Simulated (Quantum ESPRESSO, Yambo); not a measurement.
# BN (R3m): G0W0 on several meshes in Yambo, part 2 of 2

How does the mesh move the gap of BN (R3m)?

Quantum ESPRESSO 7.5 and Yambo 5.3.0; LDA and many-body steps on it, plane waves. Known limits of the many-body steps: not at the basis limit; coarse k mesh.

So far. Step 5 (Empty states on the mesh, 6×6×6 mesh, 58 bands): On this mesh the gap is 4.132 eV. Step 7 (6×6×6): Against G0W0 in Yambo (2×2×2 mesh, 58 bands, screening to 210.9 eV, Godby-Needs plasmon pole), the gap moves by −0.486 eV.

### 8. Empty states on the mesh, 8×8×8 mesh, 58 bands

This step: Quantum ESPRESSO 7.5; DFT, LDA, plane waves, norm-conserving pseudopotentials.

Contents of pw.in:

```
&control
  calculation = 'nscf'
  prefix = 'x'
  outdir = 'o'
  pseudo_dir = 'pseudo'
/
&system
  ibrav = 0
  nat = 2
  ntyp = 2
  ecutwfc = 72.0
  nbnd = 58
  force_symmorphic = .true.
/
&electrons
  conv_thr = 1e-9
  electron_maxstep = 80
  diago_full_acc = .true.
  diago_thr_init = 5e-6
/
ATOMIC_SPECIES
  B 10.81 B.upf
  N 14.007 N.upf
CELL_PARAMETERS angstrom
  1.2511217832 0.7223354983 3.3729344033
  -1.2511217832 0.7223354983 3.3729344033
  -0.0000000000 -1.4446709967 3.3729344033
ATOMIC_POSITIONS crystal
  B 0.9996712000 0.9996712000 0.9996712000
  N 0.3327618000 0.3327618000 0.3327618000
K_POINTS automatic
  8 8 8 0 0 0
```

Started as:

```
OMP_NUM_THREADS=1 mpirun -n 4 pw.x -nk 4 -in pw.in > pw.out
```

The log of the run:

```text
[banner, memory and clock lines left out]
Program PWSCF v.7.5 starts

     Atomic positions and unit cell read from directory:
     o/x.save/

     Message from routine setup:
     using ibrav=0 with symmetry is DISCOURAGED, use correct ibrav instead

     G-vector sticks info

     bravais-lattice index     =            0
     lattice parameter (alat)  =       6.9340  a.u.
     unit-cell volume          =     123.4225 (a.u.)^3
     number of atoms/cell      =            2
     number of atomic types    =            2
     number of electrons       =         8.00
[...]
113.2370 113.5120

          k = 0.0000-0.2117 0.0453 (  1283 PWs)   bands (ev):

[...]
113.1971 114.7234

          k = 0.0000-0.4233 0.0907 (  1278 PWs)   bands (ev):

[...]
88.9251  93.8735  94.5804  96.6647  99.8925 100.4690 101.5152 102.1635
   103.5458 104.0862 104.7217 107.8337 108.8312 108.9017 109.2744 110.0061
   113.4379 115.5184

          k = 0.0000-0.6350 0.1360 (  1272 PWs)   bands (ev):

     [... further k-points ...]

     highest occupied, lowest unoccupied level (ev):     4.2632    8.4011

     XML data file, pseudopotentials, collected wavefunctions
```

Run time: 12 s. Hardware: 4 MPI ranks of Arm Neoverse V1, shared host; peak memory 0.2 GiB; 47 s of CPU time.

This step gave:

| Quantity | Value |
| --- | --- |
| gap | 4.138 eV |
| k of the valence top | 0.125, -0.5, -0.125 |
| k of the conduction bottom | 0, -0.5, -0.5 |
| least direct gap | 4.836 eV |
| k points computed | 65 |
| lowest point of the top converged band, above the valence top | 106.5233 eV |

On this mesh the gap is 4.138 eV.

### 9. Conversion and set-up

This step: Yambo 5.3.0; conversion and set-up on LDA, plane waves, norm-conserving pseudopotentials.

Started as:

```
(cd o/x.save; p2y > p2y.log; mv SAVE ../..); yambo > setup.log
```

The log of the run:

```text
 Yambo, version 5.3.0

 [02] CORE Variables Setup
 =========================

  [02.01] Unit cells
  ==================

  Cell kind             :  Unknown
  Atoms in the cell     :  B  N
  number of B  atoms    :  1
  number of N  atoms    :  1

  List of atomic masses
  Mass of B     :  10.81000
  Mass of N     :  14.00700

  List of atomic coordinates    : [cc]
  B1       : -0.16754E-15 -0.18891E-09   19.115      order 1
  N1       : -0.64122E-17 -0.62883E-10   6.3630      order 2

  Alat factors          :  6.373922  6.373922  6.373922 [a.u.]
[...]
Q [ 1]         [rlu]:  0.000000  0.000000  0.000000
 Q [ 2]         [rlu]:  0.32028E-17  0.32028E-17  0.12500
 Q [ 3]         [rlu]:  0.64057E-17  0.64057E-17  0.25000
[...]
Q [ 8]         [rlu]:  0.20800E-16  0.12500      0.37500
 Q [ 9]         [rlu]:  0.24852E-17  0.12500      0.50000
 Q [10]         [rlu]:  0.11826E-17  0.12500     -0.37500
     [... 38 further rows ...]
 Q [49]         [rlu]:  0.250000  0.250000  0.500000
 Q [50]         [rlu]:  0.250000  0.250000  0.625000

 Remaining 15 points informations can be written running with -fatlog

  [03.01] X indexes
  =================

   [03.01.01] Sigma indexes
   ========================

 [06] Game Over & Game summary
```

### 10. 8×8×8

This step: G0W0 on LDA, plane waves, norm-conserving pseudopotentials.

Contents of gw15.in:

```
HF_and_locXC
gw0
dyson
ppa
em1d
rim_cut
RandQpts= 1000000
RandGvec= 1 RL
EXXRLvcs= 72 Ry
VXCRLvcs= 288 Ry
Chimod= "HARTREE"
% BndsRnXp
 1 | 58 |
%
NGsBlkXp= 15.5 Ry
% LongDrXp
 1 | 1 | 1 |
%
% GbndRnge
 1 | 58 |
%
DysSolver= "n"
ExtendOut
PPAPntXp= 27.21138 eV
% QPkrange
 43 | 43 | 3 | 6 |
 21 | 21 | 3 | 6 |
 20 | 20 | 3 | 6 |
 1 | 1 | 3 | 6 |
%
```

Started as:

```
OMP_NUM_THREADS=1 mpirun -n 4 yambo -F gw15.in -J gw15 -C gw15 > gw15.log
```

The log of the run:

```text
 Yambo, version 5.3.0

 [02] CORE Variables Setup
 =========================

  [... cell, symmetries and grids as in the set-up ...]

  [02.05] Energies & Occupations
  ==============================

  [X] === General ===
  [X] Electronic Temperature                        :  0.000000  0.000000 [eV K]
  [X] Bosonic    Temperature                        :  0.000000  0.000000 [eV K]
  [X] Finite Temperature mode                       : no
  [X] El. density                                   :  0.43741E+24 [cm-3]
[...]
QP @ state[ 1 ] b range                          :   3   6
   QP @ state[ 2 ] K range                          :  20  21
   QP @ state[ 2 ] b range                          :   3   6
   QP @ state[ 3 ] K range                          :   43   43
   QP @ state[ 3 ] b range                          :   3   6
   GF energies kind                                 : Slater exchange(X)+Perdew & Wang(C)
   GF WF`s kind                                     : Slater exchange(X)+Perdew & Wang(C)
   Xs energies kind                                 : Slater exchange(X)+Perdew & Wang(C)
   Xs WF`s kind                                     : Slater exchange(X)+Perdew & Wang(C)

 [11] Game Over & Game summary
```

This step gave:

| Item | Value |
| --- | --- |
| G0W0 gap on the mesh | 5.770 eV |
| starting gap on the mesh | 4.138 eV |
| k of the valence top | 0.125, -0.5, -0.125 |
| k of the conduction bottom | 0, -0.5, -0.5 |
| least direct G0W0 gap on the computed points | 6.538 eV |

Against G0W0 in Yambo (2×2×2 mesh, 58 bands, screening to 210.9 eV, Godby-Needs plasmon pole), the gap moves by −0.504 eV.

### 11. Empty states on the mesh, 10×10×10 mesh, 58 bands

This step: Quantum ESPRESSO 7.5; DFT, LDA, plane waves, norm-conserving pseudopotentials.

pw.in, as its differences from that of step 8:

```diff
@@ -31,2 +31,2 @@
 K_POINTS automatic
-  8 8 8 0 0 0
+  10 10 10 0 0 0
```

Started as:

```
OMP_NUM_THREADS=1 mpirun -n 4 pw.x -nk 4 -in pw.in > pw.out
```

The log of the run:

```text
[banner, memory and clock lines left out]
Program PWSCF v.7.5 starts

     Atomic positions and unit cell read from directory:
     o/x.save/

     Message from routine setup:
     using ibrav=0 with symmetry is DISCOURAGED, use correct ibrav instead

     G-vector sticks info

     bravais-lattice index     =            0
     lattice parameter (alat)  =       6.9340  a.u.
     unit-cell volume          =     123.4225 (a.u.)^3
     number of atoms/cell      =            2
     number of atomic types    =            2
     number of electrons       =         8.00
[...]
2        N      tau(   2) = (  -0.0000000  -0.0000000   0.9176550  )

     number of k points=   116

     Number of k-points >= 100: set verbosity='high' to print them.

     Dense  grid:    10205 G-vectors     FFT dimensions: (  40,  40,  40)

     The potential is recalculated from file :
     o/x.save/charge-density

     Starting wfcs are    8 randomized atomic wfcs +   50 random wfcs

     Band Structure Calculation

     End of band structure calculation

     Number of k-points >= 100: set verbosity='high' to print the bands.

     highest occupied, lowest unoccupied level (ev):     4.3076    8.4011

     XML data file, pseudopotentials, collected wavefunctions
```

It took 20 s on 4 MPI ranks; peak memory 0.2 GiB.

Numbers from this step:

```
gap                                                           : 4.094 eV
k of the valence top                                          : 0, 0.3, -0.3
k of the conduction bottom                                    : 0, -0.5, -0.5
least direct gap                                              : 4.781 eV
k points computed                                             : 116
lowest point of the top converged band, above the valence top : 106.6027 eV
```

On this mesh the gap is 4.094 eV.

### 12. Conversion and set-up

This step: Yambo 5.3.0; conversion and set-up on LDA, plane waves, norm-conserving pseudopotentials.

Started as:

```
(cd o/x.save; p2y > p2y.log; mv SAVE ../..); yambo > setup.log
```

The log of the run:

```text
 Yambo, version 5.3.0

 [02] CORE Variables Setup
 =========================

  [02.01] Unit cells
  ==================

  Cell kind             :  Unknown
  Atoms in the cell     :  B  N
  number of B  atoms    :  1
  number of N  atoms    :  1

  List of atomic masses
  Mass of B     :  10.81000
  Mass of N     :  14.00700

  List of atomic coordinates    : [cc]
  B1       : -0.16754E-15 -0.18891E-09   19.115      order 1
  N1       : -0.64122E-17 -0.62883E-10   6.3630      order 2

  Alat factors          :  6.373922  6.373922  6.373922 [a.u.]
[...]
BZ  Q-points                                      :  1000

 K/Q-points units:
 rlu = crystal or reduced units; cc = cartesian coordinates; iku = interal k-units

 Q [  1]        [rlu]:  0.000000  0.000000  0.000000
 Q [  2]        [rlu]:  0.97016E-17  0.97016E-17  0.10000
 Q [  3]        [rlu]:  0.19203E-16  0.19203E-16  0.20000
[...]
[... 38 further rows ...]
 Q [ 49]        [rlu]:  0.100000  0.300000  0.300000
 Q [ 50]        [rlu]:  0.100000  0.300000  0.400000

 Remaining 66 points informations can be written running with -fatlog

  [03.01] X indexes
  =================

   [03.01.01] Sigma indexes
   ========================

 [06] Game Over & Game summary
```

### 13. 10×10×10

This step: G0W0 on LDA, plane waves, norm-conserving pseudopotentials.

gw16.in, as its differences from gw15.in of step 10:

```diff
@@ -25,5 +25,4 @@
 % QPkrange
- 43 | 43 | 3 | 6 |
- 21 | 21 | 3 | 6 |
- 20 | 20 | 3 | 6 |
+ 27 | 27 | 3 | 6 |
+ 31 | 31 | 3 | 6 |
  1 | 1 | 3 | 6 |
```

Started as:

```
OMP_NUM_THREADS=1 mpirun -n 4 yambo -F gw16.in -J gw16 -C gw16 > gw16.log
```

The log of the run:

```text
 Yambo, version 5.3.0

 [02] CORE Variables Setup
 =========================

  [... cell, symmetries and grids as in the set-up ...]

  [02.05] Energies & Occupations
  ==============================

  [X] === General ===
  [X] Electronic Temperature                        :  0.000000  0.000000 [eV K]
  [X] Bosonic    Temperature                        :  0.000000  0.000000 [eV K]
  [X] Finite Temperature mode                       : no
  [X] El. density                                   :  0.43741E+24 [cm-3]
[...]
QP @ state[ 1 ] b range                          :   3   6
   QP @ state[ 2 ] K range                          :  27  27
   QP @ state[ 2 ] b range                          :   3   6
   QP @ state[ 3 ] K range                          :  31  31
   QP @ state[ 3 ] b range                          :   3   6
   GF energies kind                                 : Slater exchange(X)+Perdew & Wang(C)
   GF WF`s kind                                     : Slater exchange(X)+Perdew & Wang(C)
   Xs energies kind                                 : Slater exchange(X)+Perdew & Wang(C)
   Xs WF`s kind                                     : Slater exchange(X)+Perdew & Wang(C)

 [11] Game Over & Game summary
```

This step gave:

```
G0W0 gap on the points computed              : 5.715 eV
starting gap on the mesh                     : 4.094 eV
k of the valence top                         : 0, 0.3, -0.3
k of the conduction bottom                   : 0, -0.5, -0.5
least direct G0W0 gap on the computed points : 6.457 eV
```

Against G0W0 in Yambo (2×2×2 mesh, 58 bands, screening to 210.9 eV, Godby-Needs plasmon pole), the gap moves by −0.559 eV.

### 14. Side by side

```
     run      mesh  bands  screening cutoff (eV)  DFT gap (eV)  gap on the mesh (eV)  direct (eV)
   2×2×2     2×2×2     58                  210.9         4.735                 6.274        6.949
   6×6×6     6×6×6     58                  210.9         4.132                 5.788        6.279
   8×8×8     8×8×8     58                  210.9         4.138                 5.770        6.538
10×10×10  10×10×10     58                  210.9         4.094                 5.715        6.457
```

### 15. Outcome

* 2×2×2: 6.274 eV
* 6×6×6: 5.788 eV
* 8×8×8: 5.770 eV
* 10×10×10: 5.715 eV
* known limits: not at the basis limit; coarse k mesh

**Reading.** 6×6×6: −0.486 eV against 2×2×2, −0.603 eV of it in the start. 8×8×8: −0.504 eV against 2×2×2, −0.597 eV of it in the start. 10×10×10: −0.559 eV against 2×2×2, −0.641 eV of it in the start. Bands and cutoff are finite, so the gap is not at the basis limit. The miss can reach some tenths of an eV and take either sign; the mesh is an error of its own. A denser mesh or path gives a starting gap of 4.08 eV: the GW mesh misses a band edge, so its gaps are not the fundamental one. The 2×2×2 mesh is coarse for this cell, which bears on the long-range parts of exchange and screening.

[Paths, hosts, dates, memory and timing lines, banners, echoed tables and standing remarks are left out of the program output.]

[Logs are printed without paths, hosts, clocks, repeated set-up lines and the standing remarks that a program may print on its own settings, such as how far it seeks lower states.]

[Runs of the session that timed out or met a known fault of the program may be left out.]

[Hosts, paths, dates, database ids (printed as entryN), source tags and the programs' standing remarks are cut or masked in the printed files.]
